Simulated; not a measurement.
**Collinear magnetic orders of NiI2**

Wanted: the moments of NiI2 and the energy of each order that was tried.

Main program and level: unnamed code; PBEsol with U = 6 eV on Ni d; plane-wave spin-polarised DFT, collinear, default PAW files, self-consistent single point.

The database entry behind the starting cell differs from later determinations by our own check (c about 0.7 % short), so it need not match the best structure at ambient conditions.

### 1. The starting structure

It takes space group R-3m (No. 166, trigonal). The conventional cell has a = 3.903 Å, b = 3.903 Å, c = 19.670 Å, α = 90.00°, β = 90.00°, γ = 120.00°. Nearest to Ni lie 6 I at 2.79 Å. Nearest to I lie 3 Ni at 2.79 Å. Farther neighbours and most contacts between anions are not listed.

### 2. Run 1 (ferro +)

The first start has every moment pointing the same way.

Input file input.yaml:

```yaml
crystal:
  lattice:
    - [1.9515, 1.1266990503, 6.5566666667]
    - [-1.9515, 1.1266990503, 6.5566666667]
    - [0.0, -2.2533981006, 6.5566666667]
  atoms:
    - { symbol: Ni, position: [0.0, 0.0, 0.0], spin: 2.0 }
    - { symbol: I, position: [0.25, 0.25, 0.25] }
    - { symbol: I, position: [0.75, 0.75, 0.75] }
magnetization:
  spin_polarized: true
kpoints:
  mp_grid: { grid: [10, 10, 10] }
hamiltonian:
  xc: pbesol
  hubbard: { sites: [{ species: Ni, l: d, u_eff: 6.0 }] }
scf:
  occupations: { method: fermi_dirac, width: 0.02 }
checkpoint:
  write: ground.run
  compress: false
  write_wavefunctions: false
  write_every: 100000
```

On the command line:

```
$ dft run input.yaml --threads 4 --pin off --max-ram 8192MiB --backend cpu --events-out ev --progress --plain --runs-dir out
```

Numbers of over 12 decimals in the logs are rounded to 6 here.

What it wrote:

```text
basis.fft_grid_basis auto: the FFT boxes are laid along the combinations [[1, 0, -1], [0, 1, -1], [0, 0, 1]] of the cell's own vectors, 3.903, 3.903 and 6.933 Å long. The dense box has 27×27×48 points. Along the cell's own vectors, as sized, it would have 48×48×48, 3.16 times as many. Of the 12 symmetry operations that the crystal satisfies within crystal.symmetry.tolerance (time reversal apart; of a slab, those that [...]
Ni: projections on atomic orbitals take those of the free atom [Ne] 3s2 3p6 3d8 4s2, of charge +0.00 (hamiltonian.pseudopotentials.projection_atoms); the dataset's partial waves leave at most 1.6e-6 of an orbital's norm unspanned inside its sphere
I: projections on atomic orbitals take those of the free atom [Kr] 4d10 5s2 5p5, of charge +0.00 (hamiltonian.pseudopotentials.projection_atoms); the dataset's partial waves leave at most 9.4e-6 of an orbital's norm unspanned inside its sphere
Engine: dft, aarch64-unknown-linux-gnu
Pseudopotentials: kind: paw
Pseudopotential: Ni, paw, valence charge 18, recommended cutoff 420 eV (normal), Ni.paw
Pseudopotential: I, paw, valence charge 17, recommended cutoff 420 eV (normal), I.paw
Functional definition: PBEsol
  exchange = pbesol_x
  correlation = pbesol_c
Crystal: 3 atoms, lattice volume = 86.499 Å³
Basis set: ecut = 420 eV, 1737 PW (Γ), FFT grids on a1−a3, a2−a3, a3
Bands: 33, of which v1, the nominal top of the filled ones, is band 26 counted from 1 (25 counted from 0)
Symmetry: 12 space group operations
Space group: R-3m (ITA 166), of the structure as read, at distance tolerance 4.4e-5 Å
Magnetic group: BNS 166.97 (UNI 1327), of the structure as read, at distance tolerance 4.4e-5 Å
k-points: 116 of 1000
Non-local potential: Ni, projectors of the file, l = 0: 3, l = 1: 2, l = 2: 3, l = 3: 1
Non-local potential: I, projectors of the file, l = 0: 2, l = 1: 2, l = 2: 2, l = 3: 2
PAW form: soft (Blöchl's): semilocal exchange-correlation on the pseudo side does not see the compensation charge
PAW frozen core: Ni, regenerated for the run's functional, and the local potential with it (the file was generated under x = pbe(κ = 0.804, μ = 0.219515), c = pbe(β = 0.066725))
PAW frozen core: I, regenerated for the run's functional, and the local potential with it (the file was generated under x = pbe(κ = 0.804, μ = 0.219515), c = pbe(β = 0.066725))
PAW one-centre angular grid: Ni, 590 points (default); XC on 64 Gauss nodes
PAW one-centre angular grid: I, 590 points (default); XC on 64 Gauss nodes
Initial density: superposition of atomic densities (chi_scale 0.1, normalization cell, long waves kept (reshape's long-wave potential 0.11 eV rms))
Starting moments: Σ|m| = 2 μB on 1 of 3 sites
Initial wavefunctions: pseudopotential atomic-orbital guess
Functional: x = pbesol(κ = 0.804, μ = 0.123457), c = pbesol(β = 0.046)
SCF iter   1: F=—  HF=-20673.978357 eV  |F-HF|=—  |Δ(HF+E_count)|=         —  Δρ=2.02e-1 (↑2.68e-2 ↓2.02e-1)  dr2=4.84e1  dr2_m=6.67e0  M=0.305 μB ∫|m|=0.332 μB  β_m=0.30  ethr=3.10e-3  ⟨swp⟩=7.7  Hψ=34749  notcnv=0
preconditioner: auto → Kerker (q_TF=auto, 2.506 Å⁻¹)  [metal: Δε(μ)=0.010 eV  Ē_g=11.707 eV  σ=0.020 eV  W_gap=0.12  n_scr=28 (ndim 8)  ℏωp=19.6 eV  f_vac=0.046  D(μ)=3.19/eV (n_scr^D=28)]
spin=Collinear: Kerker preconditioning applied to the charge; magnetization (m = ρ↑ − ρ↓) channel mixes plain (no charge-response kernel on spin).
SCF iter   2: F=—  HF=-20668.348371 eV  |F-HF|=—  |Δ(HF+E_count)|=    5.63e0  Δρ=5.63e-2 (↑3.53e-2 ↓5.63e-2)  dr2=7.50e0  dr2_m=1.27e0  M=0.968 μB ∫|m|=1.017 μB  β_m=0.30  ethr=3.10e-3  ⟨swp⟩=3.3  Hψ=20238  notcnv=0  defer=289
SCF iter   3: F=—  HF=-20667.497816 eV  |F-HF|=—  |Δ(HF+E_count)|=   8.51e-1  Δρ=2.47e-2 (↑2.29e-2 ↓2.47e-2)  dr2=2.47e0  dr2_m=2.36e-1  M=1.384 μB ∫|m|=1.421 μB  β_m=0.30  ethr=3.10e-3  ⟨swp⟩=3.2  Hψ=11355  notcnv=0  defer=313
SCF iter   4: F=—  HF=-20667.184389 eV  |F-HF|=—  |Δ(HF+E_count)|=   3.13e-1  Δρ=2.24e-2 (↑8.65e-3 ↓2.24e-2)  dr2=3.02e-1  dr2_m=1.59e-1  M=1.860 μB ∫|m|=1.884 μB  β_m=1.00  ethr=3.10e-3  ⟨swp⟩=3.1  Hψ=16815  notcnv=0  defer=331
SCF iter   5: F=—  HF=-20667.537237 eV  |F-HF|=—  |Δ(HF+E_count)|=   3.53e-1  Δρ=2.18e-2 (↑3.99e-3 ↓2.18e-2)  dr2=4.99e-1  dr2_m=8.30e-2  M=2.000 μB ∫|m|=2.049 μB  β_m=1.00  ethr=5.82e-4  ⟨swp⟩=3.1  Hψ=13260  notcnv=0  defer=341
SCF iter   6: F=—  HF=-20667.850552 eV  |F-HF|=—  |Δ(HF+E_count)|=   3.13e-1  Δρ=5.49e-2 (↑1.11e-2 ↓5.49e-2)  dr2=3.50e0  dr2_m=3.96e-1  M=1.759 μB ∫|m|=1.812 μB  β_m=0.30  ethr=5.82e-4  ⟨swp⟩=4.8  Hψ=17269  notcnv=0  defer=360
SCF iter   7: F=—  HF=-20667.719401 eV  |F-HF|=—  |Δ(HF+E_count)|=   1.31e-1  Δρ=1.29e-2 (↑5.01e-3 ↓1.29e-2)  dr2=1.38e-1  dr2_m=5.53e-2  M=2.000 μB ∫|m|=2.051 μB  β_m=1.00  ethr=5.82e-4  ⟨swp⟩=3.2  Hψ=14076  notcnv=0  defer=367
SCF iter   8: F=—  HF=-20667.859763 eV  |F-HF|=—  |Δ(HF+E_count)|=   1.40e-1  Δρ=4.24e-3 (↑1.89e-3 ↓4.24e-3)  dr2=4.21e-2  dr2_m=1.23e-3  M=2.000 μB ∫|m|=2.047 μB  β_m=1.00  ethr=2.65e-4  ⟨swp⟩=2.6  Hψ=12420  notcnv=0  defer=379
SCF iter   9: F=—  HF=-20667.974204 eV  |F-HF|=—  |Δ(HF+E_count)|=   1.14e-1  Δρ=6.92e-3 (↑1.79e-3 ↓6.92e-3)  dr2=7.09e-2  dr2_m=5.65e-3  M=2.000 μB ∫|m|=2.046 μB  β_m=1.00  ethr=8.09e-5  ⟨swp⟩=2.1  Hψ=10938  notcnv=0  defer=388
SCF iter  10: F=—  HF=-20668.036622 eV  |F-HF|=—  |Δ(HF+E_count)|=   6.24e-2  Δρ=6.46e-3 (↑2.95e-3 ↓6.46e-3)  dr2=6.71e-2  dr2_m=2.47e-3  M=2.000 μB ∫|m|=2.044 μB  β_m=1.00  ethr=8.09e-5  ⟨swp⟩=2.9  Hψ=12125  notcnv=0  defer=393
[...]
spin-set hold released at iteration 15 (site moments contracting): the magnetisation degrees of freedom join the quasi-Newton model from the next iteration; the mixer history was flushed
[...]
SCF iter  24: F=-20668.162256 eV  HF=-20668.162256 eV  |F-HF|=1.53e-10  |Δ(HF+E_count)|=   3.74e-8  Δρ=1.87e-6 (↑1.13e-6 ↓1.87e-6)  dr2=3.82e-9  dr2_m=1.31e-9  M=2.000 μB ∫|m|=2.041 μB  β_m=0.99  ethr=1.92e-10  ⟨swp⟩=1.9  Hψ=18350  notcnv=0
iter 25 met the thresholds in force, and the SCF goes on: an eigenvalue changes by 0.17 meV, over its tolerance of 0.06 meV (output.eigenvalues, Limitations)
SCF iter  25: F=-20668.162256 eV  HF=-20668.162256 eV  |F-HF|=1.49e-9  |Δ(HF+E_count)|=   1.92e-9  Δρ=9.81e-7 (↑4.41e-7 ↓9.81e-7)  dr2=2.03e-9  dr2_m=8.46e-11  M=2.000 μB ∫|m|=2.041 μB  β_m=1.00  ethr=7.34e-12  ⟨swp⟩=1.2  Hψ=18759  notcnv=0
Mixer restart at iter 25: flushing history
SCF iter  26: F=-20668.162256 eV  HF=-20668.162256 eV  |F-HF|=5.92e-8  |Δ(HF+E_count)|=   8.58e-9  Δρ=6.15e-6 (↑1.96e-6 ↓6.15e-6)  dr2=6.36e-8  dr2_m=3.71e-9  M=2.000 μB ∫|m|=2.041 μB  ethr=3.91e-12  ⟨swp⟩=1.2  Hψ=22763  notcnv=0
SCF 1 converged in 26 iterations: F = -20668.162256 eV  dr2 = 6.36e-8
  greatest PAW one-centre occupation: 1.002 electrons in one spin orbital (limit 2), on the Ni atom at site 0 (counted from 0), in its partial waves of l = 1
Symmetry: 6 space group operations
k-points: 172 of 1000
Initial density: read from a saved state, or passed on in memory by an earlier SCF of this step, an earlier step, the calling program or the single point that the run made first
Starting moments: Σ|m| = 2 μB on 1 of 3 sites; this step starts from the density that it was given
Initial wavefunctions: those read from a saved state, or passed on in memory by an earlier step or the calling program
iter 1 solved again at ethr=1.22e-10 eV; its pass at ethr=1.92e-6 eV (dr2=6.36e-8 eV) is discarded
SCF iter   1: F=—  HF=-20668.162256 eV  |F-HF|=—  |Δ(HF+E_count)|=         —  Δρ=6.15e-6 (↑1.96e-6 ↓6.15e-6)  dr2=6.36e-8  dr2_m=3.71e-9  M=2.000 μB ∫|m|=2.041 μB  ethr=1.22e-10  ⟨swp⟩=1.0  Hψ=62447  notcnv=0
preconditioner: auto → Resta (q_TF=auto, 2.506 Å⁻¹)  ε∞=4.3  [insulator: Δε(μ)=0.926 eV  Ē_g=10.808 eV  σ=0.020 eV  W_gap=1.00  n_scr=28 (ndim 8)  ℏωp=19.6 eV  f_vac=0.059  D(μ)=0.00/eV (n_scr^D=0)  ε∞_Penn≈4.3]
spin=Collinear: Resta preconditioning applied to the charge; magnetization (m = ρ↑ − ρ↓) channel mixes plain (no charge-response kernel on spin).
SCF iter   2: F=—  HF=-20668.160361 eV  |F-HF|=—  |Δ(HF+E_count)|=   1.90e-3  Δρ=3.22e-3 (↑8.79e-4 ↓3.22e-3)  dr2=1.53e-2  dr2_m=1.13e-3  M=2.000 μB ∫|m|=2.039 μB  ethr=1.92e-6  ⟨swp⟩=1.3  Hψ=51268  notcnv=0
SCF iter   3: F=—  HF=-20668.162333 eV  |F-HF|=—  |Δ(HF+E_count)|=   1.97e-3  Δρ=8.09e-4 (↑1.63e-4 ↓8.09e-4)  dr2=6.45e-4  dr2_m=9.66e-5  M=2.000 μB ∫|m|=2.040 μB  ethr=1.92e-6  ⟨swp⟩=1.1  Hψ=29876  notcnv=0
SCF iter   4: F=—  HF=-20668.162253 eV  |F-HF|=—  |Δ(HF+E_count)|=   8.04e-5  Δρ=1.38e-4 (↑5.08e-5 ↓1.38e-4)  dr2=2.23e-5  dr2_m=1.70e-6  M=2.000 μB ∫|m|=2.041 μB  ethr=1.86e-6  ⟨swp⟩=1.0  Hψ=24424  notcnv=0
an SCF along what the orbitals of the run's state read of its open shells (or to have them read: on a GPU, or by another smearing), with 6 of the crystal's symmetry operations given up (172 k-points in place of 116), reached no lower state that the run goes on to. This is no proof of a minimum
SCF converged after 26 iterations
an eigenvalue changed by more than its tolerance at an iteration that met the thresholds in force, so the SCF went on 2 times, its first undamped step at iteration 25: the last check found none over its tolerance
Magnetization: 2.0000 μB (27.0000 up, 25.0000 down)
Absolute magnetization: 2.0401 μB (∫|ρ↑−ρ↓|, with the PAW one-centre terms)
Spin contamination: 0.0034 ħ² per cell (⟨S²⟩ above its minimum at these occupations)
Per-site moments (μB) at R_I (Å): [(1.511115, 1.149438), (0.156762, 1.149438), (0.156762, 1.149438)]
Free energy (F): -20668.162256 eV
Harris-Foulkes:  -20668.162256 eV  (|F-HF|=5.92e-8)
Internal energy: -20668.162256 eV  (E = F + TS)
E sigma→0 (E₀):  -20668.162256 eV
Fermi energy:    8.442810 eV
--- Per-component energies (eV) ---
  E_band       = -1185.886264
  E_kinetic    = 654.534894
  E_local      = -9027.767472  (includes V_loc(G=0)·N_el)
  E_nonlocal   = 465.755714
  E_hartree    = 4234.388524
  E_xc         = -335.340192
  E_vxc        = -361.585227  (∫ρ·V_xc dr)
  E_hubbard    = 1.256414  (on-site DFT+U / exact-exchange correction)
  E_vhub       = -22.969256  (the Hubbard potential's part of the band-sum identity)
  E_paw        = -11071.534494  (= ΣΔE_a)
  E_vpaw       = -1362.653824  (= ΣTr[D̂ρ^β])
  E_aug_tail   = 0.000489  (compensation charges beyond the density's cutoff)
  E_ewald      = -5590.477706
  E_core_change = 1.021573  (= ΣΔE_core)
  E_smearing   = -0.000000  (= −TS)
  E_closure    = -0.000000  (closes the sum)
  Σ components = -20668.162256   (vs F -20668.162256, Δ=0.00e0)
Occupation matrices written to <dir>
```

Run time: 55 s. Hardware: 4 threads of Arm Neoverse V2, shared host; peak memory 2.3 GiB.

Site moment by atom:

```csv
atom,site moment (μB)
Ni1,1.51
I2,0.16
I3,0.16
```

The run ends ferromagnetic, with moments up to 1.51 μB.

### 3. Start 2: antiferro q=(0,0,1/2) +−

Wavevectors q are in fractions of the reciprocal vectors of the first cell as typed.

Now an order with opposed moments, at the same cutoff and smearing.

To compare like with like, the orbital state of the lowest run so far is carried over.

This order needs a doubled cell of 6 atoms.

Input file input.yaml:

```yaml
crystal:
  lattice:
    - [1.9515, 1.1266990503, 6.5566666667]
    - [-1.9515, 1.1266990503, 6.5566666667]
    - [0.0, -4.5067962012, 13.1133333334]
  atoms:
    - { symbol: Ni, position: [0.0, 0.0, 0.0], spin: 2.0 }
    - { symbol: Ni, position: [0.0, 0.0, 0.5], spin: -2.0 }
    - { symbol: I, position: [0.25, 0.25, 0.125] }
    - { symbol: I, position: [0.25, 0.25, 0.625] }
    - { symbol: I, position: [0.75, 0.75, 0.375] }
    - { symbol: I, position: [0.75, 0.75, 0.875] }
magnetization:
  spin_polarized: true
kpoints:
  mp_grid: { grid: [10, 10, 5] }
hamiltonian:
  xc: pbesol
  hubbard:
    occupation_matrices:
      a0_more:
        matrix:
          - [0.997, 0.0, 0.0, 0.0, 0.0]
          - [0.0, 0.9977, 0.0, 0.0, -0.0003]
          - [0.0, 0.0, 0.9977, -0.0003, 0.0]
          - [0.0, 0.0, -0.0003, 0.997, 0.0]
          - [0.0, -0.0003, 0.0, 0.0, 0.997]
      a0_less:
        matrix:
          - [0.9941, 0.0, 0.0, 0.0, 0.0]
          - [0.0, 0.4918, 0.0, 0.0, 0.3391]
          - [0.0, 0.0, 0.4918, 0.3391, 0.0]
          - [0.0, 0.0, 0.3391, 0.7649, 0.0]
          - [0.0, 0.3391, 0.0, 0.0, 0.7649]
    sites:
      - { site: 0, l: d, u_eff: 6.0, starting_ns: [{ spin: up, occupation_matrix: a0_more }, { spin: down, occupation_matrix: a0_less }] }
      - { site: 1, l: d, u_eff: 6.0, starting_ns: [{ spin: up, occupation_matrix: a0_less }, { spin: down, occupation_matrix: a0_more }] }
scf:
  occupations: { method: fermi_dirac, width: 0.02 }
  lower_state_search: "off"
checkpoint:
  write: ground.run
  compress: false
  write_wavefunctions: false
  write_every: 100000
output:
  write_density: true
  write_potential: true
  elf: true
  volumetric_format: npy
```

What it wrote:

```text
[...]
Crystal: 6 atoms, lattice volume = 172.998 Å³
Basis set: ecut = 420 eV, 3423 PW (Γ)
Bands: 65, of which v1, the nominal top of the filled ones, is band 52 counted from 1 (51 counted from 0)
Symmetry: 4 space group operations
[...]
k-points: 141 of 500
[...]
Starting moments: Σ|m| = 4 μB on 2 of 6 sites
Starting magnetic order: antiferromagnet; a translation exchanges its spin sublattices: spin-degenerate at every k-point
[...]
SCF iter   1: F=—  HF=-41346.492217 eV  |F-HF|=—  |Δ(HF+E_count)|=         —  Δρ=1.38e-1 (↑1.38e-1 ↓1.38e-1)  dr2=9.10e1  dr2_m=1.21e1  M=0.000 μB ∫|m|=0.799 μB  β_m=0.30  ethr=3.10e-3  ⟨swp⟩=7.2  Hψ=36501  notcnv=0  defer=114
[...]
SCF iter  18: F=-41336.327536 eV  HF=-41336.327536 eV  |F-HF|=4.66e-10  |Δ(HF+E_count)|=   6.67e-9  Δρ=9.36e-7 (↑9.36e-7 ↓9.36e-7)  dr2=1.35e-9  dr2_m=5.85e-10  M=0.000 μB ∫|m|=3.644 μB  ethr=9.62e-11  ⟨swp⟩=2.0  Hψ=20542  notcnv=0
SCF 1 converged in 18 iterations: F = -41336.327536 eV  dr2 = 1.35e-9
[...]
SCF converged after 18 iterations
Magnetization: 0.0000 μB (52.0000 up, 52.0000 down)
Absolute magnetization: 3.6387 μB (∫|ρ↑−ρ↓|, with the PAW one-centre terms)
[...]
Per-site moments (μB) at R_I (Å): [(1.506317, 1.149438), (-1.506317, 1.149438), (0.050757, 1.149438), (-0.050757, 1.149438), (-0.050757, 1.149438), (0.050757, 1.149438)]
Free energy (F): -41336.327536 eV
[...]
Internal energy: -41336.327536 eV  (E = F + TS)
E sigma→0 (E₀):  -41336.327536 eV
Fermi energy:    8.472012 eV
[...]
--- Specified on-site occupations, and those of the state reported ---
  electrons in the specified blocks: 16.9878 specified, 16.9944 found
  site 1 (l=d) ↑: largest change of an orbital's occupation 0.0101; electrons 3.5075 specified, 3.5118 found; spectral distance 0.0104
  site 0 (l=d) ↓: largest change of an orbital's occupation 0.0101; electrons 3.5075 specified, 3.5118 found; spectral distance 0.0104
[...]
--- Band table (eV; the first three rows and the last of 282) ---
  k-point 0 ↑: bands = [... 48 lower, 7.5697, 7.5989, 7.7643, 7.7667, 9.3781, 9.4047, 11.3522, 11.6020, ... 9 higher]
  k-point 1 ↑: bands = [... 48 lower, 7.2237, 7.4901, 7.5494, 7.6844, 9.3093, 9.3592, 11.4977, 12.0893, ... 9 higher]
  k-point 2 ↑: bands = [... 48 lower, 6.9023, 7.2227, 7.4527, 7.5818, 9.2487, 9.3326, 11.8713, 12.3983, ... 9 higher]
  k-point 140 ↓: bands = [... 48 lower, 6.6746, 6.9898, 7.0330, 7.9067, 9.1950, 9.5347, 11.2883, 12.3180, ... 9 higher]
Occupation matrices written to <dir>
```

Run time: 44 s. Hardware: 4 threads; peak memory 2.4 GiB.

Site moment by atom:

```csv
atom,site moment (μB)
Ni1,1.51
Ni2,-1.51
I3,0.05
I4,-0.05
I5,-0.05
I6,0.05
```

The run ends antiferromagnetic, with moments up to 1.51 μB, 0.504 meV an atom below the first run in free energy.

### 4. Start 3: ferro +

The density is converged from the given moments; the state reached depends on that start.

An open shell under U can end in several orbital states, so this order is run again from the occupation matrices of the lowest run so far.

Input file input.yaml:

```yaml
crystal:
  lattice:
    - [1.9515, 1.1266990503, 6.5566666667]
    - [-1.9515, 1.1266990503, 6.5566666667]
    - [0.0, -2.2533981006, 6.5566666667]
  atoms:
    - { symbol: Ni, position: [0.0, 0.0, 0.0], spin: 2.0 }
    - { symbol: I, position: [0.25, 0.25, 0.25] }
    - { symbol: I, position: [0.75, 0.75, 0.75] }
magnetization:
  spin_polarized: true
kpoints:
  mp_grid: { grid: [10, 10, 10] }
hamiltonian:
  xc: pbesol
  hubbard:
    occupation_matrices:
      a0_more:
        matrix:
          - [0.9968, 0.0, 0.0, -0.0001, 0.0]
          - [0.0, 0.9975, 0.0, 0.0, -0.0003]
          - [0.0, 0.0, 0.9976, -0.0003, 0.0]
          - [-0.0001, 0.0, -0.0003, 0.9968, 0.0]
          - [0.0, -0.0003, 0.0, 0.0, 0.9967]
      a0_less:
        matrix:
          - [0.9943, 0.0, 0.0015, -0.0009, 0.0]
          - [0.0, 0.5011, 0.0, 0.0, 0.3363]
          - [0.0015, 0.0, 0.49, 0.3423, 0.0]
          - [-0.0009, 0.0, 0.3423, 0.7616, 0.0]
          - [0.0, 0.3363, 0.0, 0.0, 0.7648]
    sites:
      - { site: 0, l: d, u_eff: 6.0, starting_ns: [{ spin: up, occupation_matrix: a0_more }, { spin: down, occupation_matrix: a0_less }] }
scf:
  occupations: { method: fermi_dirac, width: 0.02 }
  lower_state_search: "off"
checkpoint:
  write: ground.run
  compress: false
  write_wavefunctions: false
  write_every: 100000
```

What it wrote:

```text
[...]
Per-site moments (μB) at R_I (Å): [(1.511091, 1.149438), (0.156770, 1.149438), (0.156770, 1.149438)]
Free energy (F): -20668.162256 eV
[...]
Internal energy: -20668.162256 eV  (E = F + TS)
E sigma→0 (E₀):  -20668.162256 eV
Fermi energy:    8.442769 eV
[...]
--- Specified on-site occupations, and those of the state reported ---
  electrons in the specified blocks: 8.4972 specified, 8.4940 found
[...]
Occupation matrices written to <dir>
[key lines of the parts left out:]
SCF converged after 16 iterations
Magnetization: 2.0000 μB (27.0000 up, 25.0000 down)
```

Elapsed: 28 s, on 4 threads; peak memory 1.4 GiB; 1.8 min of CPU time.

Site moment by atom:

```csv
atom,site moment (μB)
Ni1,1.51
I2,0.16
I3,0.16
```

The run ends ferromagnetic, with moments up to 1.51 μB.

It ends on the same state as the earlier run of this order.

### 5. Ranking

Lowest of the starts tried; no proof of the ground state. Ranking, by row:

```csv
typed order,final state,order kept,energy over the lowest (meV an atom),energy (meV a magnetic atom),largest moment (μB),net moment (μB a cell),atoms
"antiferro q=(0,0,1/2) +-",antiferromagnetic,yes,0,0,1.506,0,6
ferro +,ferromagnetic,yes,0.504,1.512,1.511,2,3
```

### 6. Results

| Quantity | Value |
| --- | --- |
| lowest state found | antiferromagnetic (typed antiferro q=(0,0,1/2) +−) |
| largest site moment in that state | 1.51 μB |
| net moment a cell in that state | 0 μB |
| next state | ferromagnetic, 1.51 meV a magnetic atom higher |

**Reading.** Of the runs that finished, the antiferromagnetic state from the start «antiferro q=(0,0,1/2) +−» lies lowest, with moments up to 1.51 μB, 1.5 meV a magnetic atom below the next, a ferromagnetic state. The two lowest states lie so close that the mesh, the functional or spin–orbit coupling could swap them. The moments on Ni change by no more than 1 % between the orders, so they keep their size.

**Limits.** Only the starts of this study were tried; further patterns, canted and longer-period orders are not in the ranking. The cell is a database entry; whether it is the phase that this substance takes at low temperature was not checked, so the results belong to this structure alone. The program's own search for lower states was off in the run that this rests on.

[Logs and program files are shortened in this print: banners, set-up blocks, solver, clock and traceback lines can be left out without a mark of their own.]

[Logs are printed without paths, hosts, clocks, repeated set-up lines and the standing remarks that a program may print on its own settings, such as how far it seeks lower states.]

[Hosts, paths, dates, database ids (printed as entryN), source tags and the programs' standing remarks are cut or masked in the printed files.]

[Where a cell is said to come from a database of computed structures, the database is the Materials Project.]
